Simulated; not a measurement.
# Dielectric function and optical constants of Bi2Te3 (Tellurobismuthite), part 2 of 2

What colour and refractive index does Bi2Te3 (Tellurobismuthite) have at this level of theory?

DFT, PBE, plane-wave PAW, default files, scalar-relativistic, independent-particle optical response without local fields.

So far. Step 2 (Ground state and bands): There is a gap, 0.29 eV on the path, so no carriers' term is needed. The cell is left with a pressure of 1.9 GPa and forces up to 0.04 eV/Å, as it stands unrelaxed at this level.

## Step 3: Spectrum (continued)

Table of Re ε by photon energy:

```tsv
photon energy (eV)	E ∥ x or y	E ∥ z
0.0	43.1	41.0
0.5	50.2	46.0
1.0	66.7	62.7
1.5	43.5	73.6
2.0	-34.8	-38.1
2.5	-23.7	-30.9
3.0	-14.8	-19.1
3.5	-9.18	-12.7
4.0	-5.62	-8.15
4.5	-3.02	-5.33
5.0	-1.61	-3.14
5.5	0.194	-0.912
6.0	1.99	1.54
6.5	1.15	0.491
7.0	-2.66	-0.240
7.5	-2.29	-2.52
8.0	-2.68	-2.76
8.5	-2.23	-2.38
9.0	-1.88	-2.03
9.5	-1.47	-1.61
10.0	-1.12	-1.23
10.5	-1.01	-0.969
11.0	-0.856	-0.858
11.5	-0.684	-0.670
12.0	-0.494	-0.494
12.5	-0.335	-0.387
13.0	-0.241	-0.240
13.5	-0.241	-0.231
14.0	-0.196	-0.187
14.5	-0.114	-0.103
15.0	-0.114	-0.121
15.5	-0.259	-0.198
16.0	-0.00275	9.8e-4
16.5	0.149	0.131
17.0	0.238	0.219
17.5	0.268	0.264
18.0	0.320	0.324
18.5	0.376	0.375
19.0	0.437	0.434
19.5	0.481	0.480
20.0	0.525	0.530
```

The refractive index n and extinction k by photon energy:

```tsv
photon energy (eV)	n, E ∥ x or y	k, E ∥ x or y	n, E ∥ z	k, E ∥ z
0	6.57	0	6.40	0
1	8.28	1.39	7.96	0.832
2	3.55	6.89	4.97	7.92
3	1.04	3.98	1.12	4.51
4	0.595	2.44	0.492	2.90
5	0.760	1.48	0.342	1.81
6	1.68	0.918	1.39	0.633
7	1.29	2.08	1.71	1.78
8	0.802	1.82	0.853	1.87
9	0.599	1.50	0.595	1.54
10	0.545	1.19	0.484	1.21
11	0.496	1.05	0.477	1.04
12	0.455	0.837	0.466	0.843
13	0.524	0.718	0.508	0.706
14	0.471	0.646	0.447	0.622
15	0.514	0.615	0.478	0.591
16	0.342	0.346	0.343	0.341
17	0.542	0.236	0.519	0.225
18	0.590	0.167	0.589	0.153
19	0.672	0.122	0.667	0.108
20	0.730	0.0922	0.732	0.0795
```

The reflectivity at normal incidence has structure finer than the step of the table below, so its rows give means over 0.5 eV, whole bins alone (the curve runs from 0 to 20 eV). Peaks (eV: height): E ∥ x or y 2.55: 80.1, 7.90: 51.4, 15.60: 40.0; E ∥ z 3.75: 83.1, 9.15: 52.5, 15.55: 35.2.

Table of reflectivity at normal incidence by photon energy; means over each step:

```tsv
photon energy (eV)	E ∥ x or y (%)	E ∥ z (%)
0.5	56.8	55.4
1.0	62.9	60.6
1.5	72.4	69.1
2.0	79.0	79.5
2.5	79.9	81.9
3.0	79.1	82.0
3.5	77.0	82.4
4.0	71.9	81.6
4.5	56.8	79.2
5.0	41.4	73.1
5.5	21.1	42.9
6.0	18.4	12.1
6.5	36.1	25.8
7.0	46.1	33.8
7.5	45.7	44.8
8.0	50.9	50.8
8.5	50.1	51.3
9.0	49.8	51.7
9.5	47.4	50.8
10.0	42.8	47.0
10.5	41.0	42.3
11.0	40.7	41.2
11.5	38.5	38.9
12.0	34.8	35.0
12.5	29.0	31.6
13.0	26.2	27.1
13.5	25.8	26.3
14.0	25.9	26.9
14.5	22.6	22.8
15.0	23.4	24.4
15.5	35.8	32.8
16.0	28.9	28.2
16.5	16.6	17.2
17.0	11.1	12.1
17.5	9.65	9.91
18.0	7.70	7.60
18.5	5.82	5.85
19.0	4.39	4.44
19.5	3.47	3.43
```

The loss function −Im 1/ε at q → 0 has structure finer than the step of the table below, so its rows give means over 1 eV, whole bins alone (the curve runs from 0 to 20 eV). Peaks (eV: height): E ∥ x or y 16.1: 4.29; E ∥ z 5.7: 0.848, 16.1: 4.31.

Loss function −Im 1/ε at q → 0 against energy loss; means over each step:

```tsv
energy loss (eV)	E ∥ x or y	E ∥ z
1	0.00427	0.00340
2	0.0138	0.0105
3	0.0299	0.0216
4	0.0834	0.0389
5	0.308	0.153
6	0.241	0.441
7	0.151	0.180
8	0.189	0.177
9	0.274	0.252
10	0.431	0.410
11	0.583	0.598
12	0.914	0.901
13	1.17	1.22
14	1.42	1.48
15	1.55	1.68
16	3.50	3.47
17	2.23	2.39
18	1.42	1.36
19	0.762	0.717
```

From ε follow the optical constants at some laser and lamp lines:

```tsv
wavelength (nm)	n xy	k xy	R (%) xy	1/α xy	n z	k z	R (%) z	1/α z
1550	7.91	0.671	60.4	184 nm	7.36	0.377	58.0	327 nm
1064	8.91	2.097	65.3	40 nm	8.33	1.488	62.7	57 nm
800	8.33	6.196	73.4	10 nm	9.34	4.154	69.9	15 nm
633	3.83	7.028	78.9	7.2 nm	5.46	8.002	79.4	6.3 nm
450	1.28	4.471	79.6	8.0 nm	1.43	5.106	82.1	7.0 nm
308	0.59	2.413	71.7	10 nm	0.49	2.866	81.3	8.6 nm
193	2.17	1.676	32.5	9.2 nm	1.72	1.427	27.1	11 nm
```

A polished face would reflect 80 % of daylight and look near white (CIE x = 0.312, y = 0.329 under D65).

The f-sum over the summed bands holds 59.7 of the cell's 78 electrons outside the frozen cores, 50 of which lie in bands more than 12 eV below the Fermi level, whose transitions come at higher energies. Up to 20 eV the strength has a mean oscillator energy of 2.4 eV, well above the main peak, so higher transitions carry much of it.

## Step 4: Results

```
gap on the path                                                                                                                                     : 0.292 eV
least direct gap on the path                                                                                                                        : 0.292 eV
electronic dielectric constant ε∞, mean over x, y and z (by symmetry where fewer were run) (independent particles)                                  : 42.4
absorption onset, first axis (α over 10⁴ cm⁻¹, or the direct gap if that lies higher)                                                               : 0.583 eV
main peak of Im epsilon, first axis                                                                                                                 : 1.60 eV
centre of weight of the strongest loss peak in the window, first axis                                                                               : 16.1 eV
photocurrent from vertical transitions in a film 500 nm thick on a perfect mirror (two passes), AM1.5G, no front reflection, all carriers collected : 64.2 mA/cm²
```

In words: At this level (PBE, independent particles) Bi2Te3 has a mean ε∞ = 42.4 and n = 7.91 at 1550 nm (E ∥ x); absorption sets in near 0.6 eV, and Im ε peaks at 1.6 eV (E ∥ x). The gap on the path is direct, 0.29 eV. The absorption coefficient passes 10⁴ cm⁻¹ at 0.58 eV, in the infrared, so it absorbs across the visible. The strongest loss structure up to 20 eV has its centre of weight at 16.1 eV; a free-electron gas of the 59.7 electrons in the f-sum would put its plasmon at 22.0 eV. Distinct maxima of Im ε, read by a parabola through the highest points, lie at 1.60 eV (105) and 6.58 eV (8.4) for E ∥ x or y. The f-sum over the summed bands holds 59.7 of the cell's 78 electrons outside the frozen cores, 50 of which lie in bands more than 12 eV below the Fermi level, whose transitions come at higher energies. Up to 20 eV the strength has a mean oscillator energy of 2.4 eV, well above the main peak, so higher transitions carry much of it. A polished face would reflect 80 % of daylight and look near white (CIE x = 0.312, y = 0.329 under D65). Excitons and phonon-assisted transitions are missing, and so are local fields; PBE gaps are as a rule too small, which pulls the onset down and ε∞ up, while the missing spin-orbit coupling works the other way with such heavy atoms. In the base run ε includes the program's bounded estimate of what the bands above those summed add. Spin-orbit coupling is left out although heavy atoms are present. Besides steps told in other documents, this task had 1 step that ran out of time; those not told in a step above aren't shown.

Calculation against experiment:

| quantity | measured | PBE |
| --- | --- | --- |
| band gap (least gap) (eV) | 0.14 | 0.29 (+0.15 eV) |

Measured values from pmc:11014947 (2024).

Verdict: The band gap is off by +0.15 eV. An optical gap can lie under the band gap by the exciton's binding. Spin-orbit coupling, left out here, can change the gap with such heavy elements. Zero-point and thermal motion shift the measured gap. No cell relaxation is part of this session.

Wall times in the study that this comes from, which may hold more runs than are used here (PBE, Bi2Te3, 5 atoms, k-mesh 6×6×6, cutoff 420 eV), all on 4 threads of Arm Neoverse V1, shared host:

| run | dense mesh | wall time |
| --- | --- | --- |
| SCF and bands | – | 9.8 s |
| SCF and optical response | 8×8×8 | 14 min |

[Logs are printed without paths, hosts, clocks, repeated set-up lines and the standing remarks that a program may print on its own settings, such as how far it seeks lower states.]

[Hosts, paths, dates, database ids (printed as entryN), source tags and the programs' standing remarks are cut or masked in the printed files.]
